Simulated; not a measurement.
# BAs (F-43m) under uniaxial strain along [001], part 3 of 3

Wanted: the shifts of the zone-centre modes of BAs (F-43m) with strain.

DFT LDA, scalar-relativistic, plane waves, PAW; PAW set soft_1.

So far, highest optical mode at the zone centre (no LO-TO term) (cm⁻¹): step 4 (modes at rest) 700; step 6 (strain 4 %) 682.

**8. Modes of this member: uniaxial strain of -4 % along [001]**

The zone-centre modes follow for uniaxial strain of -4 % along [001], with the response to a field.

File input.yaml:

```yaml
crystal:
  lattice:
    - [0.0, 2.3881029923, 2.2711977174]
    - [2.3881029923, 0.0, 2.2711977174]
    - [2.3881029923, 2.3881029923, 0.0]
  atoms:
    - { symbol: B, position: [0.0, 0.0, 0.0] }
    - { symbol: As, position: [0.75, 0.75, 0.75] }
kpoints:
  mp_grid: { grid: [12, 12, 12] }
hamiltonian:
  xc: lda
  pseudopotentials: { kind: paw, paw: { folder: soft_1 }, xc_functional: pbe }
scf:
  occupations: { method: fixed }
output:
  eigenvalues: true
phonons:
  method: dfpt
  dielectric: true
  rigid_motions: translations
```

The run is started by

```console
> dft run input.yaml --threads 4 --pin off --max-ram 10240MiB --backend cpu --events-out ev --progress --plain --runs-dir out
```

Numbers of over 12 decimals in the logs are rounded to 6 here.

The program printed:

```text
[...]
Crystal: 2 atoms, lattice volume = 25.905 Å³
Basis set: ecut = 420 eV, 515 PW (Γ), exchange–correlation on 48×48×48 points (8 copies of the dense FFT grid, shifted against one another)
Bands: 13, of which v1, the nominal top of the filled ones, is band 9 counted from 1 (8 counted from 0)
Symmetry: 8 space group operations
k-points: 868 of 1728 (irreducible under 1 space group operation, time reversal used)
[...]
optical modes at Γ + LO–TO along q̂ = [1.0000, 0.0000, 0.0000]:
      ω (cm⁻¹)  modes    IR ((D/Å)²/amu)
[...]
optical modes at Γ + LO–TO along q̂ = [0.0000, 1.0000, 0.0000]:
      ω (cm⁻¹)  modes    IR ((D/Å)²/amu)
[...]
713.60      1             0.9839
        717.97      1             0.8059
  optical modes at Γ + LO–TO along q̂ = [0.0000, 0.0000, 1.0000]:
      ω (cm⁻¹)  modes    IR ((D/Å)²/amu)
        713.30      2             1.6118
        719.81      1             0.9839
[key lines of the parts left out:]
SCF converged after 8 iterations
Free energy (F): -4923.501186 eV
Fermi energy:    11.531601 eV
```

Wall time 60 s (4 threads of Arm Neoverse V2, shared host); peak memory 1.3 GiB.

Numbers from this step:

```
sum-rule residual before enforcement                    : 3.81e-4 eV/Å²
miss of the charge sum rule                             : 2.12e-4 e
estimated error of the dielectric tensor                : 0.02755
estimated error of the Born charges                     : 0.01581 e
highest optical mode at the zone centre (no LO-TO term) : 713.6 cm⁻¹
lowest optical zone-centre mode                         : 713.3 cm⁻¹
mean high-frequency dielectric constant                 : 9.649
largest Born charge (third of the trace)                : -0.5946 e
mean static dielectric constant                         : 9.789
top of the zone-centre spectrum with the field          : 719.8 cm⁻¹
```

Without the LO-TO term. Patterns of degenerate modes are one choice out of their space. The modes at Γ (shares of kinetic energy by element, %):

| mode | frequency (cm⁻¹) | symmetry | B % | As % |
| --- | --- | --- | --- | --- |
| 1 | 0.0 | acoustic | 13 | 87 |
| 2 | 0.0 | acoustic | 13 | 87 |
| 3 | 0.0 | acoustic | 13 | 87 |
| 4 | 713.3 | E | 87 | 13 |
| 5 | 713.3 | E | 87 | 13 |
| 6 | 713.6 | B2 | 87 | 13 |

Transverse modes. Infrared lines, with heights relative to the strongest:

| position (cm⁻¹) | relative intensity |
| --- | --- |
| 713 | 100 |
| 714 | 61 |

Without the LO-TO term the lowest optical mode is real, 713 cm⁻¹, and the highest lies at 713.6 cm⁻¹.

**9. All members side by side**

The members are set side by side, also those not shown above.

Stress is positive in compression; energies are extrapolated to zero smearing, and E0 is that at rest; the axis is the direction of the strain; the edges not held and the atoms are relaxed in each cell. State of the crystal along the series:

| strain (%) | stress along the axis (GPa) | free strain along [100] (%) | free strain along [010] (%) | E - E0 (meV/atom) | gap on mesh (eV) | ε∞ along the axis | ε∞ across the axis, mean | ε0 along the axis | ε0 across the axis, mean | largest Born charge in size, a third of the trace (e) | top mode with the field, highest of q along x, y and z (cm⁻¹) |
| --- | --- | --- | --- | --- | --- | --- | --- | --- | --- | --- | --- |
| -4 | 10.09 | 0.9414 | 0.9414 | 17.05 | 0.3305 | 9.097 | 9.925 | 9.256 | 10.06 | 0.5946 | 719.8 |
| -3 | 7.629 | 0.6852 | 0.6852 | 9.606 | 0.5282 | 9.222 | 9.843 | 9.371 | 9.971 | 0.5829 | 716.7 |
| -2 | 5.123 | 0.4432 | 0.4432 | 4.278 | 0.7241 | 9.357 | 9.771 | 9.496 | 9.896 | 0.5697 | 713 |
| -1 | 2.58 | 0.2153 | 0.2153 | 1.072 | 0.9184 | 9.502 | 9.71 | 9.63 | 9.831 | 0.5551 | 708.8 |
| 0 | 0.009107 | 0 | 0 | 0 | 1.111 | 9.658 | 9.658 | 9.774 | 9.774 | 0.5392 | 704.1 |
| 1 | -2.588 | -0.1974 | -0.1974 | 1.064 | 1.025 | 9.823 | 9.615 | 9.928 | 9.727 | 0.5216 | 699.8 |
| 2 | -5.19 | -0.3843 | -0.3843 | 4.255 | 0.9417 | 9.998 | 9.581 | 10.09 | 9.688 | 0.5024 | 695.2 |
| 3 | -7.794 | -0.5581 | -0.5581 | 9.57 | 0.8611 | 10.18 | 9.555 | 10.26 | 9.657 | 0.4821 | 690.3 |
| 4 | -10.39 | -0.7189 | -0.7189 | 16.99 | 0.7832 | 10.38 | 9.537 | 10.45 | 9.634 | 0.4607 | 685.2 |

Without the LO-TO term; optical modes are counted from below at rest and tracked from member to member by their patterns, and modes that stay within 0.3 cm⁻¹ of each other stand once; labels, where given, are those at rest; the edges not held and the atoms are relaxed in each cell. Optical modes along the series:

| strain (%) | optical mode 1 T2, singlet (cm⁻¹) | optical mode 2 T2, doublet (cm⁻¹) |
| --- | --- | --- |
| -4 | 713.6 | 713.3 |
| -3 | 711 | 710.5 |
| -2 | 707.8 | 707.3 |
| -1 | 704.1 | 703.8 |
| 0 | 699.9 | 699.9 |
| 1 | 695.2 | 695.7 |
| 2 | 690 | 691.3 |
| 3 | 684.2 | 686.7 |
| 4 | 678 | 681.8 |

Value and slope at zero strain of a cubic (a lower polynomial where under five rows exist) through the rows within 2 % of rest. Slopes at rest:

| mode | frequency (cm⁻¹) | shift per percent of strain (cm⁻¹) | shift per GPa of compressive stress (cm⁻¹) |
| --- | --- | --- | --- |
| optical mode 1 T2, singlet | 699.9 | -4.47 | 1.73 |
| optical mode 2 T2, doublet | 699.9 | -4.02 | 1.55 |

**10. Summary of results**

| Item | Value |
| --- | --- |
| members | 9 |
| highest optical mode at the zone centre (no LO-TO term), at rest | 699.9 cm⁻¹ |
| Young’s modulus along [001] | 259 GPa |
| optical mode 1 T2, singlet, shift per percent | -4.47 cm⁻¹ |
| optical mode 2 T2, doublet, shift per percent | -4.02 cm⁻¹ |

**Reading.** The stress changes by 2.59 GPa for each percent, a Young’s modulus of 259 GPa along [001]. For each percent the free edge responds with -0.21 %. The strain lowers the symmetry: the level at 699.9 cm⁻¹ splits, into 713.6 and 713.3 cm⁻¹ at -4 %. The fastest shift in the table of slopes is -4.5 cm⁻¹ for each percent (optical mode 1 T2, singlet), or 1.7 cm⁻¹ for each GPa of compressive stress. For small strain, the measured shift of a line that Raman or infrared light can see, divided by its slope, estimates the stress, if the state of stress is of this kind. For infrared-active modes these slopes hold for the transverse lines; longitudinal ones carry the field and shift otherwise. These are harmonic frequencies at zero temperature: anharmonic shifts, linewidths and thermal expansion are left out. The PAW files were made for PBE; the program adapts parts of them to the functional of the run, but their partial waves stay those of PBE, an approximation that was not tested in this session. Only the zone centre was solved, so an instability at another wavevector cannot show here.

[Logs are printed without paths, hosts, clocks, repeated set-up lines and the standing remarks that a program may print on its own settings, such as how far it seeks lower states.]

[Hosts, paths, dates, database ids (printed as entryN), source tags and the programs' standing remarks are cut or masked in the printed files.]
